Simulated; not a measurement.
# Bands by layer and vacuum level of bilayer HfNCl

Wanted: the bands by layer, the work function or ionisation potential, and valence spectra of bilayer HfNCl.

Method: DFT, PBEsol, plane-wave PAW, default files, scalar-relativistic, in the first sound run; inputs show where later runs differ.

### 1. The structure

It takes space group R-3m (No. 166, trigonal). The conventional cell has a = 3.565 Å, b = 3.565 Å, c = 28.569 Å, α = 90.00°, β = 90.00°, γ = 120.00°. Hf has 4 N at 2.11 to 2.15 Å and 3 Cl at 2.74 Å nearest. Nearest to Cl lie 3 Hf at 2.74 Å. N has 4 Hf at 2.11 to 2.15 Å nearest. Farther neighbours and most contacts between anions are not listed.

As a file:

```cif
data_structure
_symmetry_space_group_name_H-M 'R-3m:H'
_symmetry_Int_Tables_number 166
_cell_length_a 3.5646
_cell_length_b 3.5646
_cell_length_c 28.5695
_cell_angle_alpha 90.000
_cell_angle_beta 90.000
_cell_angle_gamma 120.000
_cell_volume 314.38
loop_
_atom_site_label
_atom_site_type_symbol
_atom_site_symmetry_multiplicity
_atom_site_Wyckoff_symbol
_atom_site_fract_x
_atom_site_fract_y
_atom_site_fract_z
_atom_site_occupancy
Hf1 Hf 6 c 0.00000 0.00000 0.12124 1
Cl1 Cl 6 c 0.33333 0.66667 0.05807 1
N1 N 6 c 0.00000 0.00000 0.19656 1
```

### 2. The crystal that the slab is cut from

The crystal itself, as given and without relaxation, is the reference for what the surface changes.

input.yaml reads:

```yaml
crystal:
  lattice:
    - [1.7822934483, 1.0290076021, 9.5231578063]
    - [-1.7822934483, 1.0290076021, 9.5231578063]
    - [0.0, -2.0580152043, 9.5231578063]
  atoms:
    - { symbol: Hf, position: [0.12123653, 0.12123653, 0.12123653] }
    - { symbol: Hf, position: [0.87876347, 0.87876347, 0.87876347] }
    - { symbol: Cl, position: [0.39140145, 0.39140145, 0.39140145] }
    - { symbol: Cl, position: [0.60859855, 0.60859855, 0.60859855] }
    - { symbol: "N", position: [0.19655846, 0.19655846, 0.19655846] }
    - { symbol: "N", position: [0.80344154, 0.80344154, 0.80344154] }
kpoints:
  mp_grid: { grid: [8, 8, 8] }
scf:
  occupations: { method: fermi_dirac, width: 0.02 }
  n_extra_bands: 4
hamiltonian:
  xc: pbesol
  pseudopotentials: { kind: paw }
output:
  forces: true
  stress: true
```

Launch:

```bash
$ dft run input.yaml --threads 4 --pin off --max-ram 14336MiB --backend cpu --events-out ev --progress --plain --runs-dir out
```

Numbers of over 12 decimals in the logs are rounded to 6 here.

Log:

```text
basis.fft_grid_basis auto: the FFT boxes are laid along the combinations [[1, 0, -1], [0, 1, -1], [0, 0, 1]] of the cell's own vectors, 3.565, 3.565 and 9.743 Å long. The dense box has 24×24×72 points. Along the cell's own vectors, as sized, it would have 72×72×72, 9.00 times as many. Of the 12 symmetry operations that the crystal satisfies within crystal.symmetry.tolerance (time reversal apart; of a slab, those that [...]
scf.n_extra_bands = 4 over 38 filled bands (N_el = 76.0): the run solves 42 bands
Engine: dft, aarch64-unknown-linux-gnu
Pseudopotentials: kind: paw
Pseudopotential: Hf, paw, valence charge 26, recommended cutoff 420 eV (normal), Hf.paw
Pseudopotential: Cl, paw, valence charge 7, recommended cutoff 420 eV (normal), Cl.paw
Pseudopotential: N, paw, valence charge 5, recommended cutoff 420 eV (normal), N.paw
Functional definition: PBEsol
  exchange = pbesol_x
  correlation = pbesol_c
Crystal: 6 atoms, lattice volume = 104.792 Å³
Basis set: ecut = 420 eV, 2011 PW (Γ), FFT grids on a1−a3, a2−a3, a3, exchange–correlation on 48×48×144 points (8 copies of the dense FFT grid, shifted against one another)
Bands: 42, of which v1, the nominal top of the filled ones, is band 38 counted from 1 (37 counted from 0)
Symmetry: 12 space group operations
Space group: R-3m (ITA 166), of the structure as read, at distance tolerance 4.7e-5 Å
k-points: 65 of 512
Non-local potential: Hf, projectors of the file, l = 0: 3, l = 1: 2, l = 2: 2, l = 3: 3
Non-local potential: Cl, projectors of the file, l = 0: 2, l = 1: 2, l = 2: 2
Non-local potential: N, projectors of the file, l = 0: 2, l = 1: 2, l = 2: 1
PAW form: soft (Blöchl's): semilocal exchange-correlation on the pseudo side does not see the compensation charge
PAW frozen core: Hf, regenerated for the run's functional, and the local potential with it (the file was generated under x = pbe(κ = 0.804, μ = 0.219515), c = pbe(β = 0.066725))
PAW frozen core: Cl, regenerated for the run's functional, and the local potential with it (the file was generated under x = pbe(κ = 0.804, μ = 0.219515), c = pbe(β = 0.066725))
PAW frozen core: N, regenerated for the run's functional, and the local potential with it (the file was generated under x = pbe(κ = 0.804, μ = 0.219515), c = pbe(β = 0.066725))
PAW one-centre angular grid: Hf, 590 points (default); XC on 64 Gauss nodes
PAW one-centre angular grid: Cl, 110 points (default); XC on 64 Gauss nodes
PAW one-centre angular grid: N, 110 points (default); XC on 64 Gauss nodes
Initial density: superposition of atomic densities (neutral atoms: chi_scale 0, normalization atom), corrected by the library's trained network
Initial wavefunctions: pseudopotential atomic-orbital guess
Functional: x = pbesol(κ = 0.804, μ = 0.123457), c = pbesol(β = 0.046)
SCF iter   1: F=—  HF=-34086.148655 eV  |F-HF|=—  |Δ(HF+E_count)|=         —  Δρ=9.40e-3  dr2=1.48e-1  ethr=1.77e-3  ⟨swp⟩=7.0  Hψ=9813  notcnv=0
preconditioner: auto → Resta (q_TF=auto, 2.586 Å⁻¹)  ε∞=4.8  [insulator: Δε(μ)=2.114 eV  Ē_g=15.764 eV  σ=0.020 eV  W_gap=1.00  n_scr=36 (ndim 8)  ℏωp=30.8 eV  f_vac=0.147  D(μ)=0.00/eV (n_scr^D=0)  ε∞_Penn≈4.8]
SCF iter   2: F=—  HF=-34086.114269 eV  |F-HF|=—  |Δ(HF+E_count)|=   3.44e-2  Δρ=2.39e-3  dr2=1.36e-2  ethr=1.95e-4  ⟨swp⟩=2.4  Hψ=5224  notcnv=0
SCF iter   3: F=—  HF=-34086.112405 eV  |F-HF|=—  |Δ(HF+E_count)|=   1.86e-3  Δρ=1.27e-3  dr2=1.97e-3  ethr=1.80e-5  ⟨swp⟩=2.4  Hψ=4913  notcnv=0
SCF iter   4: F=—  HF=-34086.112266 eV  |F-HF|=—  |Δ(HF+E_count)|=   1.38e-4  Δρ=5.54e-4  dr2=3.45e-4  ethr=2.59e-6  ⟨swp⟩=2.0  Hψ=4522  notcnv=0
SCF iter   5: F=—  HF=-34086.112289 eV  |F-HF|=—  |Δ(HF+E_count)|=   2.29e-5  Δρ=1.38e-4  dr2=3.52e-5  ethr=4.54e-7  ⟨swp⟩=2.0  Hψ=4669  notcnv=0
SCF iter   6: F=—  HF=-34086.112275 eV  |F-HF|=—  |Δ(HF+E_count)|=   1.42e-5  Δρ=7.88e-5  dr2=6.77e-6  ethr=4.63e-8  ⟨swp⟩=2.1  Hψ=4628  notcnv=0
SCF iter   7: F=—  HF=-34086.112284 eV  |F-HF|=—  |Δ(HF+E_count)|=   8.83e-6  Δρ=1.74e-5  dr2=7.13e-7  ethr=8.91e-9  ⟨swp⟩=2.0  Hψ=4840  notcnv=0
SCF iter   8: F=-34086.112285 eV  HF=-34086.112285 eV  |F-HF|=2.40e-8  |Δ(HF+E_count)|=   1.26e-6  Δρ=4.76e-6  dr2=3.54e-8  ethr=1.32e-10  ⟨swp⟩=5.1  Hψ=12285  notcnv=0
SCF 1 converged in 8 iterations: F = -34086.112285 eV  dr2 = 3.54e-8
  greatest PAW one-centre occupation: 0.998 electrons in one spin orbital (limit 2), on the Hf atom at site 1 (counted from 0), in its partial waves of l = 3
SCF converged after 8 iterations
Free energy (F): -34086.112285 eV
Harris-Foulkes:  -34086.112285 eV  (|F-HF|=2.40e-8)
Internal energy: -34086.112285 eV  (E = F + TS)
E sigma→0 (E₀):  -34086.112285 eV
Fermi energy:    11.302593 eV
--- Per-component energies (eV) ---
  E_band       = -308.044220
  E_kinetic    = 1428.914951
  E_local      = -21120.736519  (includes V_loc(G=0)·N_el)
  E_nonlocal   = -2325.656828
  E_hartree    = 9914.096716
  E_xc         = -926.941559
  E_vxc        = -927.549149  (∫ρ·V_xc dr)
  E_paw        = -15142.326348  (= ΣΔE_a)
  E_vpaw       = 2808.803792  (= ΣTr[D̂ρ^β])
  E_aug_tail   = 0.000376  (compensation charges beyond the density's cutoff)
  E_ewald      = -5916.178320
  E_core_change = 2.715245  (= ΣΔE_core)
  E_smearing   = -0.000000  (= −TS)
  E_closure    = -0.000000  (closes the sum)
  Σ components = -34086.112285   (vs F -34086.112285, Δ=0.00e0)
--- Forces (eV/Å), atoms counted from 1 ---
  atom   1  Hf     0.00000000     0.00000000    -0.02950527
  atom   2  Hf    -0.00000000    -0.00000000     0.02950527
  atom   3  Cl     0.00000000    -0.00000000     0.14686572
  atom   4  Cl    -0.00000000     0.00000000    -0.14686572
  atom   5  N      0.00000000    -0.00000000     0.02641522
  atom   6  N     -0.00000000     0.00000000    -0.02641522
  max |Σ_I F_I| component: 3.24e-17 eV/Å
--- Stress (GPa, compression-positive) ---
       -0.917728       0.000000      -0.000000
        0.000000      -0.917728       0.000000
       -0.000000       0.000000      -0.980445
  P = ⅓ Tr σ = -0.9386 GPa (-9.386 kbar)
```

It took 4.5 s on 4 threads of Arm Neoverse V2, shared host; peak memory 0.58 GiB; 13 s of CPU time.

Numbers from this step:

| Quantity | Value |
| --- | --- |
| free energy | -34086.1123 eV |
| Fermi energy | 11.30 eV |
| gap by band count | 2.282 eV |
| symmetry operations | 12 |
| pressure | -0.9386 GPa |

The largest force, 0.15 eV/Å, shows that the atoms would still move at this level, mesh and basis.

### 3. Relaxing the atoms

System of this step: HfNCl. The cell holds 12 atoms: 4 Cl, 4 Hf and 4 N. Cell: a = 3.565 Å, b = 3.565 Å, c = 30.728 Å, α = 90.0°, β = 90.0°, γ = 120.0°. It derives from HfNCl. How the cell was made: sheets cut from a layered crystal; 2 sheets. Regions: L1, 1 atom (1 Cl); L2, 2 atoms (1 N and 1 Hf); L3, 2 atoms (1 Hf and 1 N); mid, 2 atoms (2 Cl); rest, 5 atoms (2 Hf, 2 N and 1 Cl). Vacuum lies along c.

The cut or typed positions aren't at rest, and spectra shift with geometry, so the relaxation comes first. A dispersion term is on, which sets the spacing of the sheets.

input.yaml reads:

```yaml
crystal:
  lattice:
    - [3.564586897, 0.0, 0.0]
    - [-1.782293448, 3.087022806, 0.0]
    - [0.0, 0.0, 30.7283645814]
  atoms:
    - { symbol: Cl, position: [0.0, 0.0, 0.755925833] }
    - { symbol: Hf, position: [0.333333333, 0.666666667, 0.69719546] }
    - { symbol: "N", position: [0.666666667, 0.333333333, 0.682748798] }
    - { symbol: "N", position: [0.333333333, 0.666666667, 0.627165443] }
    - { symbol: Hf, position: [0.666666667, 0.333333333, 0.612718782] }
    - { symbol: Cl, position: [0.0, 0.0, 0.553988409] }
    - { symbol: Cl, position: [0.333333333, 0.666666667, 0.446011591] }
    - { symbol: Hf, position: [0.666666667, 0.333333333, 0.387281218] }
    - { symbol: "N", position: [0.0, 0.0, 0.372834557] }
    - { symbol: "N", position: [0.666666667, 0.333333333, 0.317251202] }
    - { symbol: Hf, position: [0.0, 0.0, 0.30280454] }
    - { symbol: Cl, position: [0.333333333, 0.666666667, 0.244074167] }
kpoints:
  mp_grid: { grid: [6, 6, 1] }
scf:
  occupations: { method: fermi_dirac, width: 0.02 }
  n_extra_bands: 11
hamiltonian:
  xc: pbesol
  pseudopotentials: { kind: paw }
  dispersion: d3bj
output:
  forces: true
  write_potential: true
  volumetric_format: []
relax:
  f_tol: 0.03
  max_steps: 45
```

Log:

```text
[...]
Crystal: 12 atoms, lattice volume = 338.134 Å³
Basis set: ecut = 420 eV, 6529 PW (Γ), exchange–correlation on 48×48×432 points (8 copies of the dense FFT grid, shifted against one another)
Bands: 87, of which v1, the nominal top of the filled ones, is band 76 counted from 1 (75 counted from 0)
Symmetry: 12 space group operations
[...]
k-points: 7 of 36
[...]
SCF iter   1: F=—  HF=-68174.895669 eV  |F-HF|=—  |Δ(HF+E_count)|=         —  Δρ=7.26e-3  dr2=3.76e-1  ethr=1.77e-3  ⟨swp⟩=7.4  Hψ=2387  notcnv=0  defer=2
[...]
SCF iter   6: F=-68174.823343 eV  HF=-68174.823342 eV  |F-HF|=1.05e-6  |Δ(HF+E_count)|=   2.08e-5  Δρ=5.05e-5  dr2=9.98e-6  ethr=1.48e-8  ⟨swp⟩=13.1  Hψ=7108  notcnv=0
SCF 1 converged in 6 iterations: F = -68174.823343 eV  dr2 = 9.98e-6
[...]
relax step   1: F+E_penalty+E_count = -68174.82334259 eV  Δ(F+E_penalty+E_count) = +0.000e0 eV  max|allowed force component| = 1.995e-1 eV/Å  Δτ_max = 0.0000 Å  (6 SCF iters, dr2 threshold 2.25e-5 eV, accepted)
[...]
iter 1 solved again at ethr=3.76e-4 eV; its pass at ethr=3.10e-3 eV (dr2=5.71e-1 eV) is discarded
[...]
SCF iter   7: F=-68174.849940 eV  HF=-68174.849940 eV  |F-HF|=1.77e-7  |Δ(HF+E_count)|=   4.12e-6  Δρ=2.40e-5  dr2=1.26e-6  ethr=1.64e-9  ⟨swp⟩=12.4  Hψ=6781  notcnv=0
SCF 2 converged in 7 iterations: F = -68174.849940 eV  dr2 = 1.26e-6
[...]
relax step   2: F+E_penalty+E_count = -68174.84994034 eV  Δ(F+E_penalty+E_count) = -2.660e-2 eV  max|allowed force component| = 2.319e-1 eV/Å  Δτ_max = 0.1921 Å  (7 SCF iters, dr2 threshold 2.49e-6 eV, accepted)
[...]
SCF iter   7: F=-68174.883498 eV  HF=-68174.883498 eV  |F-HF|=2.82e-7  |Δ(HF+E_count)|=   5.99e-6  Δρ=2.82e-5  dr2=2.12e-6  ethr=2.21e-9  ⟨swp⟩=12.4  Hψ=6864  notcnv=0
SCF 3 converged in 7 iterations: F = -68174.883498 eV  dr2 = 2.12e-6
relax step   3: F+E_penalty+E_count = -68174.88349785 eV  Δ(F+E_penalty+E_count) = -3.356e-2 eV  max|allowed force component| = 1.089e-1 eV/Å  Δτ_max = 0.1862 Å  (7 SCF iters, dr2 threshold 3.36e-6 eV, accepted)
[...]
relax step   4: F+E_penalty+E_count = -68174.88503980 eV  Δ(F+E_penalty+E_count) = -1.542e-3 eV  max|allowed force component| = 1.883e-2 eV/Å  Δτ_max = 0.0076 Å  (5 SCF iters, dr2 threshold 2.61e-6 eV, accepted)
[...]
SCF iter   3: F=-68174.885040 eV  HF=-68174.885040 eV  |F-HF|=2.05e-9  |Δ(HF+E_count)|=   7.94e-8  Δρ=4.24e-6  dr2=6.99e-8  ethr=6.58e-11  ⟨swp⟩=10.0  Hψ=4849  notcnv=0
SCF 5 converged in 3 iterations: F = -68174.885040 eV  dr2 = 6.99e-8
relax step   5: F+E_penalty+E_count = -68174.88503995 eV  Δ(F+E_penalty+E_count) = -1.480e-7 eV  max|allowed force component| = 1.882e-2 eV/Å  Δτ_max = 0.0000 Å  (3 SCF iters, accepted)
NSCF: frozen V_eff on 7 k-points
the band table was solved once a step of the walk had ended and its energy, with any forces and stress, was formed, with the checks that follow a solve (3045 applications of the Hamiltonian). They found nothing against the state; the energy, forces and stress were not computed again (output.eigenvalues in the input reference)
WARN: The output density's exchange-correlation potential varies sharply where the density is thin. Do not read a vacuum level from v_tot or v_xc, or from such a field of the output density. On a cell that repeats whose density bears no net charge and no dipole along the vacuum's axis use v_es (v_loc + v_h of the components); under efield.dipole_correction with no amplitude use v_es + v_field, which holds any externa [...]
SCF converged after 3 iterations
Free energy (F): -68174.885040 eV
[...]
Internal energy: -68174.885040 eV  (E = F + TS)
E sigma→0 (E₀):  -68174.885040 eV
Fermi energy:    4.907034 eV
[...]
--- Forces (eV/Å), atoms counted from 1 ---
  atom   1  Cl    -0.00000000     0.00000000    -0.01324252
  atom   2  Hf    -0.00000000    -0.00000000     0.00317983
  atom   3  N      0.00000000     0.00000000    -0.00977887
  atom   4  N     -0.00000000    -0.00000000     0.01881854
  atom   5  Hf     0.00000000     0.00000000    -0.00730511
  atom   6  Cl     0.00000000     0.00000000     0.00957821
  atom   7  Cl    -0.00000000     0.00000000    -0.00957821
  atom   8  Hf    -0.00000000    -0.00000000     0.00730511
  atom   9  N      0.00000000     0.00000000    -0.01881854
  atom  10  N     -0.00000000    -0.00000000     0.00977887
  atom  11  Hf     0.00000000     0.00000000    -0.00317983
  atom  12  Cl     0.00000000     0.00000000     0.01324252
  max |Σ_I F_I| component: 5.55e-17 eV/Å
--- Band table (eV; the first three rows and the last of 7) ---
  k-point 0: bands = [... 72 lower, 2.4624, 2.4624, 3.6115, 3.8186, 7.1459, 7.1459, 7.1463, 7.1463, ... 7 higher]
  k-point 1: bands = [... 72 lower, 2.3692, 2.4392, 3.5578, 3.5806, 7.3135, 7.3523, 7.3648, 7.3861, ... 7 higher]
  k-point 2: bands = [... 72 lower, 2.5692, 2.6016, 3.1515, 3.2500, 7.6777, 7.7364, 7.7482, 7.7656, ... 7 higher]
  k-point 6: bands = [... 72 lower, 2.4154, 2.4154, 3.5996, 3.5996, 6.0232, 6.0232, 7.2917, 7.2917, ... 7 higher]
--- Relaxed structure (5 steps of the walk, 5 accepted, 0 SCFs on fresh bases) ---
  F+E_penalty+E_count = -68174.88503995 eV   max|allowed force component| = 1.882e-2 eV/Å
  atoms:
    - { symbol: Cl, position: [-4.100460729689811e-18, -5.6013335234016044e-18, 0.744795] }
    - { symbol: Hf, position: [0.333333, 0.666667, 0.686839] }
    - { symbol: N, position: [0.666667, 0.333333, 0.672655] }
    - { symbol: N, position: [0.333333, 0.666667, 0.617209] }
    - { symbol: Hf, position: [0.666667, 0.333333, 0.603041] }
[...]
- { symbol: Cl, position: [0.333333, 0.666667, 0.454529] }
    - { symbol: Hf, position: [0.666667, 0.333333, 0.396959] }
    - { symbol: N, position: [3.6678436194102575e-18, 5.01036756070859e-18, 0.382791] }
    - { symbol: N, position: [0.666667, 0.333333, 0.327345] }
    - { symbol: Hf, position: [3.8148992527800155e-18, 5.211249291640672e-18, 0.313161] }
    - { symbol: Cl, position: [0.333333, 0.666667, 0.255205] }
```

The job ended after 13 s (4 threads; peak memory 1 GiB; 50 s of CPU time).

Step by step:

```
step  energy less that of the first step (eV)  largest force component (eV/Å)
   1                                   0.0000                          0.1995
   2                                  -0.0266                          0.2319
   3                                  -0.0602                          0.1089
   4                                  -0.0617                          0.0188
   5                                  -0.0617                          0.0188
```

Forces are held to the 12 operations that the run works with; a distortion that breaks them can't arise in this run.

The atoms that moved most (Å):

| atom | dx | dy | dz | length |
| --- | --- | --- | --- | --- |
| Cl12 | 0.000 | 0.000 | 0.342 | 0.342 |
| Cl1 | 0.000 | 0.000 | -0.342 | 0.342 |
| Hf11 | 0.000 | 0.000 | 0.318 | 0.318 |
| Hf2 | 0.000 | 0.000 | -0.318 | 0.318 |
| N3 | 0.000 | 0.000 | -0.310 | 0.310 |
| N10 | 0.000 | 0.000 | 0.310 | 0.310 |
| N4 | 0.000 | 0.000 | -0.306 | 0.306 |
| N9 | 0.000 | 0.000 | 0.306 | 0.306 |

Final coordinates:

```cif
data_structure
_symmetry_space_group_name_H-M 'P 1'
_symmetry_Int_Tables_number 1
_cell_length_a 3.5646
_cell_length_b 3.5646
_cell_length_c 30.7284
_cell_angle_alpha 90.000
_cell_angle_beta 90.000
_cell_angle_gamma 120.000
_cell_volume 338.13
loop_
_atom_site_label
_atom_site_type_symbol
_atom_site_fract_x
_atom_site_fract_y
_atom_site_fract_z
_atom_site_occupancy
Cl1 Cl 0.00000 0.00000 0.74479 1
Hf2 Hf 0.33333 0.66667 0.68684 1
N3 N 0.66667 0.33333 0.67265 1
N4 N 0.33333 0.66667 0.61721 1
Hf5 Hf 0.66667 0.33333 0.60304 1
Cl6 Cl 0.00000 0.00000 0.54547 1
Cl7 Cl 0.33333 0.66667 0.45453 1
Hf8 Hf 0.66667 0.33333 0.39696 1
N9 N 0.00000 0.00000 0.38279 1
N10 N 0.66667 0.33333 0.32735 1
Hf11 Hf 0.00000 0.00000 0.31316 1
Cl12 Cl 0.33333 0.66667 0.25521 1
```

A gap read on the k-mesh alone can miss the band edges.

This step gave:

| Item | Value |
| --- | --- |
| free energy | -68174.8850 eV |
| Fermi energy | 4.907 eV |
| gap on the k-mesh | 2.205 eV |
| ionisation potential, upper face | 6.56 eV |
| upper vacuum level less the lowest empty level (Kohn–Sham affinity) | 4.356 eV |
| ionisation potential, lower face | 6.56 eV |

The relaxation ends 5.1 meV an atom lower, with a largest force component of 0.019 eV/Å.

(Continued in part 2 of 4.)

[Logs are printed without paths, hosts, clocks, repeated set-up lines and the standing remarks that a program may print on its own settings, such as how far it seeks lower states.]

[Hosts, paths, dates, database ids (printed as entryN), source tags and the programs' standing remarks are cut or masked in the printed files.]

[Maps of the electrostatic potential energy from the program leave out the sawtooth potential of an applied field or a dipole correction, so their vacuum need not be flat; work functions include it.]
